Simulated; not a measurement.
# Fe2Si: parallel and opposed starts, part 2 of 2

Does Fe2Si prefer parallel or opposed moments?

Plane-wave spin-polarised DFT; first run at PBEsol; each input names its own settings.

So far, largest site moment (μB): step 2 (run 1 (ferro ++)) 1.23; step 4 (start 3: antiferro q=(1/2,1/2,1/2) +−−+) 1.32; step 5 (order 4, typed as antiferro q=(1/2,1/2,1/2) +−+−) 0.474.

In doubt: couplings from runs with rigid moments are approximate, which bears on exchange couplings and what follows from them.

### 6. Run 5 (antiferro q=(0,0,1/2) +−−+)

Level of this step: PBEsol; plane-wave spin-polarised DFT, collinear, default PAW files, self-consistent single point.

This order needs a doubled cell of 6 atoms.

This run holds the same structure in another cell (a 9.686 → 4.843 Å, b 8.905 → 4.843 Å, c 2.695 → 9.686 Å, α 90.0 → 147.7°, β 73.8 → 147.7°, γ 23.2 → 46.3°).

Input file input.yaml:

```yaml
crystal:
  lattice:
    - [-1.347484, 1.347484, 4.452568]
    - [1.347484, -1.347484, 4.452568]
    - [2.694968, 2.694968, -8.905136]
  atoms:
    - { symbol: Fe, position: [0.339632, 0.339632, 0.0], spin: 2.8 }
    - { symbol: Fe, position: [0.339632, 0.339632, 0.5], spin: -2.8 }
    - { symbol: Fe, position: [0.660368, 0.660368, 0.0], spin: -2.8 }
    - { symbol: Fe, position: [0.660368, 0.660368, 0.5], spin: 2.8 }
    - { symbol: Si, position: [0.0, 0.0, 0.0] }
    - { symbol: Si, position: [0.0, 0.0, 0.5] }
magnetization:
  spin_polarized: true
kpoints:
  mp_grid: { grid: [20, 20, 10] }
hamiltonian:
  xc: pbesol
scf:
  occupations: { method: fermi_dirac, width: 0.05 }
  lower_state_search: "off"
checkpoint:
  write: ground.run
  compress: false
  write_wavefunctions: false
  write_every: 100000
```

On the command line:

```
> dft run input.yaml --threads 2 --pin off --max-ram 5120MiB --backend cpu --events-out ev --progress --plain --runs-dir out
```

Numbers of over 12 decimals in the logs are rounded to 6 here.

The program printed:

```text
[...]
Crystal: 6 atoms, lattice volume = 64.677 Å³
Basis set: ecut = 420 eV, 1249 PW (Γ)
Bands: 50, of which v1, the nominal top of the filled ones, is band 36 counted from 1 (35 counted from 0)
Symmetry: 8 space group operations
[...]
k-points: 616 of 4000
[...]
Starting moments: Σ|m| = 11.2 μB on 4 of 6 sites
[...]
Per-site moments (μB) at R_I (Å): [(-8.24102780220677e-6, 0.982312), (8.24102780220677e-6, 0.982312), (8.241027802206766e-6, 0.982312), (-8.241027802206768e-6, 0.982312), (0, 0.982312), (0, 0.982312)]
Free energy (F): -19040.156517 eV
[...]
Internal energy: -19040.058732 eV  (E = F + TS)
E sigma→0 (E₀):  -19040.107624 eV
Entropy (-TS):   -0.097786 eV (-16.298 meV/atom)
Fermi energy:    18.076286 eV
[...]
[key lines of the parts left out:]
SCF converged after 29 iterations
Magnetization: 0.0000 μB (36.0000 up, 36.0000 down)
```

Run time: 2.1 min. Hardware: 2 threads of Arm Neoverse V2, shared host; peak memory 2.1 GiB; 4.2 min of CPU time.

The run ends non-magnetic by the rule used here (no moment over 0.15 μB; the largest is 0.000), 59.9 meV an atom above the first run in free energy.

### 7. Order 6, typed as antiferro q=(0,1/2,0) +−−+

This order needs a doubled cell of 6 atoms.

This run holds the same structure in another cell (b 4.843 → 9.686 Å, c 9.686 → 4.843 Å).

input.yaml, the sections that differ from step 6:

```yaml
crystal:
  lattice:
    - [-1.347484, 1.347484, 4.452568]
    - [2.694968, -2.694968, 8.905136]
    - [1.347484, 1.347484, -4.452568]
  atoms:
    - { symbol: Fe, position: [0.339632, 0.169816, 0.0], spin: 2.8 }
    - { symbol: Fe, position: [0.339632, 0.669816, 0.0], spin: -2.8 }
    - { symbol: Fe, position: [0.660368, 0.330184, 0.0], spin: -2.8 }
    - { symbol: Fe, position: [0.660368, 0.830184, 0.0], spin: 2.8 }
    - { symbol: Si, position: [0.0, 0.0, 0.0] }
    - { symbol: Si, position: [0.0, 0.5, 0.0] }
kpoints:
  mp_grid: { grid: [20, 10, 20] }
# magnetization, hamiltonian, scf, checkpoint: as in step 6
```

The program printed:

```text
[...]
Crystal: 6 atoms, lattice volume = 64.677 Å³
Basis set: ecut = 420 eV, 1253 PW (Γ), FFT grids on a1+a3, a2+2a3, a3
Bands: 50, of which v1, the nominal top of the filled ones, is band 36 counted from 1 (35 counted from 0)
Symmetry: 4 space group operations
[...]
k-points: 1062 of 4000
[...]
Starting moments: Σ|m| = 11.2 μB on 4 of 6 sites
[...]
Per-site moments (μB) at R_I (Å): [(0.936008, 0.982312), (-0.936008, 0.982312), (-0.936008, 0.982312), (0.936008, 0.982312), (-0.00300993, 0.982312), (0.00300993, 0.982312)]
Free energy (F): -19040.193427 eV
[...]
Internal energy: -19040.117001 eV  (E = F + TS)
E sigma→0 (E₀):  -19040.155214 eV
Entropy (-TS):   -0.076426 eV (-12.738 meV/atom)
Fermi energy:    18.096582 eV
[...]
[key lines of the parts left out:]
SCF converged after 21 iterations
Magnetization: 0.0000 μB (36.0000 up, 36.0000 down)
```

Run time: 2.9 min. Hardware: 2 threads; peak memory 3.4 GiB; 5.6 min of CPU time.

The run ends antiferromagnetic, with moments up to 0.936 μB, 53.7 meV an atom above the first run in free energy.

### 8. The states side by side

Lowest of the starts tried; no proof of the ground state; «order kept» is no where a typed moment turned over or fell under 0.15 μB. Ranking, by row:

| typed order | final state | order kept | energy over the lowest (meV an atom) | energy (meV a magnetic atom) | largest moment (μB) | net moment (μB a cell) | atoms |
| --- | --- | --- | --- | --- | --- | --- | --- |
| ferro ++ | ferromagnetic | yes | 0 | 0 | 1.23 | 2.348 | 3 |
| antiferro q=(1/2,1/2,1/2) +--+ | antiferromagnetic | yes | 18.39 | 27.59 | 1.323 | 0 | 6 |
| antiferro q=(0,1/2,0) +--+ | antiferromagnetic | yes | 53.75 | 80.62 | 0.936 | 0 | 6 |
| antiferro q=(1/2,1/2,1/2) +-+- | antiferromagnetic | yes | 55.01 | 82.51 | 0.474 | 0 | 6 |
| antiferro q=(0,0,1/2) +--+ | non-magnetic | no | 59.9 | 89.85 | 0 | 0 | 6 |
| antiferro +- | non-magnetic | no | 59.91 | 89.86 | 0 | 0 | 3 |

### 9. Check by the couplings

Couplings from a run on the lowest state (rigid moments), for some of the shells:

| pair | distance (Å) | mean J (meV) | range within the shell (meV) |
| --- | --- | --- | --- |
| Fe–Fe | 2.49 | 9.60 | 0 |
| Fe–Fe | 2.69 | 3.24 | 0 |
| Fe–Fe | 2.86 | 15.4 | 0 |
| Fe–Fe | 3.81 | -2.26 | 0 |
| Fe–Fe | 3.93 | -1.84 | 0 |
| Fe–Fe | 4.55 | 1.59 | 0 |
| Fe–Fe | 4.76 | 0.529 | 0 |
| Fe–Fe | 4.84 | 0.558 | 0 |

With E = −Σ J e·e over ordered pairs, summed pair by pair out to 8.99 Å, the orders cost (meV a magnetic atom):

| typed order | self-consistent | from the couplings |
| --- | --- | --- |
| ferro ++ | 0.0 | 0.0 |
| antiferro q=(1/2,1/2,1/2) +--+ | 27.6 | 22.3 |
| antiferro q=(0,1/2,0) +--+ | 80.6 | 76.8 |
| antiferro q=(1/2,1/2,1/2) +-+- | 82.5 | 108.1 |

### 10. Outcome

```yaml
lowest_state_found: ferromagnetic (typed ferro ++)
largest_site_moment_in_that_state: 1.23 μB
net_moment_a_cell_in_that_state: 2.35 μB
next_state: antiferromagnetic, 27.6 meV a magnetic atom higher
```

What this shows: Of the runs that finished, the ferromagnetic state from the start «ferro ++» lies lowest, with moments up to 1.23 μB, 28 meV a magnetic atom below the next, an antiferromagnetic state. 2 of 6 starts lost or turned typed moments, so their energies belong to the state reached, not the one typed. The couplings rank the orders as the self-consistent runs do; the largest miss is 25.6 meV, on an order at 82.5 meV.

**Limits.** Only free energies at a smearing of 0.05 eV are compared; with states at the Fermi level the differences shift at zero width. Only the starts of this study were tried; further patterns, canted and longer-period orders are not in the ranking. The cell is a computed entry of a database, at its computed volume; whether it is the phase that this substance takes at low temperature was not checked, so the results belong to this structure alone. The program's own search for lower states was off in the run that this rests on.

[Logs and program files are shortened in this print: banners, set-up blocks, solver, clock and traceback lines can be left out without a mark of their own.]

[Logs are printed without paths, hosts, clocks, repeated set-up lines and the standing remarks that a program may print on its own settings, such as how far it seeks lower states.]

[Hosts, paths, dates, database ids (printed as entryN), source tags and the programs' standing remarks are cut or masked in the printed files.]

[Where a cell is said to come from a database of computed structures, the database is the Materials Project.]
